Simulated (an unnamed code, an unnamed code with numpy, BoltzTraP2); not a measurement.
# CdS (Hawleyite): deformation potentials from strained cells, part 2 of 2

Aim: how do the band edges of CdS (Hawleyite) move and split under small strains? The cell was relaxed beforehand at this level; its volume lies 3.9 % under that of the starting entry.

unnamed code; DFT LDA, scalar-relativistic, plane waves, PAW.

So far. Step 6 (Strained cell: along z, +0.5 %): At this level the gap is 0.93 eV on the k-mesh of the self-consistent run, which can miss the band edges. Step 7 (Strained cell: along z, -0.5 %): The run ends at a pressure of 0.36 GPa.

## 9. Strained cell: shear along [111], -0.5 %

The opposite sign, so that central differences cancel the even orders.

The cell differs from the one that the last finished run ended in (a 4.091 → 4.050 Å, b 4.091 → 4.050 Å, c 4.091 → 4.050 Å, α 59.3 → 60.7°, β 59.3 → 60.7°, γ 59.3 → 60.7°).

input.yaml reads:

```yaml
crystal:
  lattice:
    - [-0.0287825414, 2.863862866, 2.863862866]
    - [2.863862866, -0.0287825414, 2.863862866]
    - [2.863862866, 2.863862866, -0.0287825414]
  atoms:
    - { symbol: Cd, position: [0.0, 0.0, 0.0] }
    - { symbol: S, position: [0.75, 0.75, 0.75] }
kpoints:
  mp_grid: { grid: [6, 6, 6] }
hamiltonian:
  xc: lda
scf:
  occupations: { method: gaussian, width: 0.01 }
  n_extra_bands: 8
output:
  forces: true
  stress: true
  eigenvalues: true
  eigenstates: { kpoints: [[0.0, 0.0, 0.0], [0.0, 0.0, 0.0]] }
  write_potential: true
  volumetric_format: npy
relax:
  adjacent_minimum: "off"
  f_tol: 0.002
  max_steps: 30
```

Started as:

```
$ dft run input.yaml --threads 2 --pin off --max-ram 5120MiB --backend cpu --events-out ev --progress --plain --runs-dir out
```

Numbers of over 12 decimals in the logs are rounded to 6 here.

Log:

```text
[...]
Crystal: 2 atoms, lattice volume = 47.685 Å³
Basis set: ecut = 420 eV, 941 PW (Γ)
Bands: 21, of which v1, the nominal top of the filled ones, is band 13 counted from 1 (12 counted from 0)
Symmetry: 6 space group operations
[...]
k-points: 32 of 216 (time reversal used)
[...]
k-point 31: bands = [... 9 lower, 0.2718, 2.4864, 6.3468, 6.3468, 9.9281, 13.9383, 13.9383, 14.5786, ... 4 higher]
--- Relaxed structure (4 steps of the walk, 4 accepted, 0 SCFs on fresh bases) ---
  F+E_penalty+E_count = -8988.64054472 eV   max|allowed force component| = 1.184e-3 eV/Å
  atoms:
    - { symbol: Cd, position: [0.00114528, 0.00114528, 0.00114528] }
    - { symbol: S, position: [0.748855, 0.748855, 0.748855] }
[key lines of the parts left out:]
SCF converged after 2 iterations
Free energy (F): -8988.640545 eV
Fermi energy:    7.698250 eV
P = ⅓ Tr σ = 0.0073 GPa (0.073 kbar)
```

Run time: 1.6 s. Hardware: 2 threads of AMD EPYC 9B45 (Zen 5), shared host; peak memory 0.44 GiB; 3.1 s of CPU time.

From the run's Fermi level; bands 1 to 13 are filled. Levels at the listed points:

```
k1  k2  k3  band 11 (eV)  band 12 (eV)  band 13 (eV)  band 14 (eV)  band 15 (eV)  band 16 (eV)
 0   0   0       -0.5088       -0.5088        -0.453         0.453         5.769         5.769
 0   0   0       -0.5088       -0.5088        -0.453         0.453         5.769         5.769
```

The relaxation ends 0.7 meV an atom lower, with a largest force component of 0.0012 eV/Å.

## 10. Deformation potentials

Levels of different cells share no zero. Differences between bands need none; single edges are taken against the potential at the nuclei and a deep semicore band.

This step: DFT LDA, scalar-relativistic, plane waves, PAW (unnamed code with numpy post-processing).

Numbers from this step:

```
bulk modulus                            : 68.2 GPa
conduction volume potential             : -4.481 eV, from the deepest semicore band
valence volume potential                : -2.413 eV, from the deepest semicore band
C11                                     : 81.8 GPa
C12                                     : 61.3 GPa
C44                                     : 28.2 GPa
shear deformation potential b           : -1.068 eV (Bir-Pikus, valence band at Γ)
shear deformation potential d           : -2.26 eV (Bir-Pikus, valence band at Γ)
effective acoustic potentials           : 4.48, 4.77 eV, electrons and holes, as the scattering model takes them: the volume part, with a shear part where a uniaxial potential or b and d were obtained; below cubic symmetry the r.m.s. over the strain directions that were run, each counted once
volume deformation potential of the gap : -2.068 eV, dE_gap/dlnV
pressure coefficient of the gap         : 30.3 meV/GPa
```

Central differences at +-0.005; hydro per unit volume strain; trig: xy = yz = xz; mean over a degenerate set; potential at the nuclei: smooth potential under a Gaussian of 0.2 Å, mean over atoms; neither reference gives absolute potentials. Deformation, by row:

```
strain        band  point  kx (Å⁻¹)  ky (Å⁻¹)  kz (Å⁻¹)  dE/d(strain), from the electrostatic potential at the nuclei (eV)  the same from the deepest semicore band (eV)  lowest branch less the mean (eV)  highest branch less the mean (eV)
 hydro  conduction      Γ         0         0         0                                                             -4.541                                        -4.481                                 -                                  -
 hydro     valence      Γ         0         0         0                                                             -2.473                                        -2.413                                 0                                  0
    zz  conduction      Γ         0         0         0                                                             -4.546                                        -4.479                                 -                                  -
    zz     valence      Γ         0         0         0                                                             -2.477                                         -2.41                            -2.137                              1.068
  trig  conduction      Γ         0         0         0                                                             -0.018                                        -0.014                                 -                                  -
  trig     valence      Γ         0         0         0                                                              0.002                                         0.005                            -7.827                              3.914
```

One per cent more volume, by uniform scaling, moves the gap of 0.95 eV by -21 meV.

## 11. Outcome

```
bulk modulus                            : 68.2 GPa
conduction volume potential             : -4.481 eV, from the deepest semicore band
valence volume potential                : -2.413 eV, from the deepest semicore band
C11                                     : 81.8 GPa
C12                                     : 61.3 GPa
C44                                     : 28.2 GPa
shear deformation potential b           : -1.068 eV (Bir-Pikus, valence band at Γ)
shear deformation potential d           : -2.26 eV (Bir-Pikus, valence band at Γ)
effective acoustic potentials           : 4.48, 4.77 eV, electrons and holes, as the scattering model takes them: the volume part, with a shear part where a uniaxial potential or b and d were obtained; below cubic symmetry the r.m.s. over the strain directions that were run, each counted once
volume deformation potential of the gap : -2.068 eV, dE_gap/dlnV
pressure coefficient of the gap         : 30.3 meV/GPa
```

**Reading.** The gap changes by -2.07 eV per unit of uniform volume strain, and by 30 meV per GPa of hydrostatic pressure. Uniform shrinking of the cell opens the gap. Differences between bands need no reference. Shifts of a single edge depend on the reference, and neither one used here is absolute. Spin–orbit coupling is left out, which can shift and split bands of the heavier elements.

[Launcher and loader lines and one remark on files are left out of these logs.]

[Logs are printed without paths, hosts, clocks, repeated set-up lines and the standing remarks that a program may print on its own settings, such as how far it seeks lower states.]

[Hosts, paths, dates, database ids (printed as entryN), source tags and the programs' standing remarks are cut or masked in the printed files.]
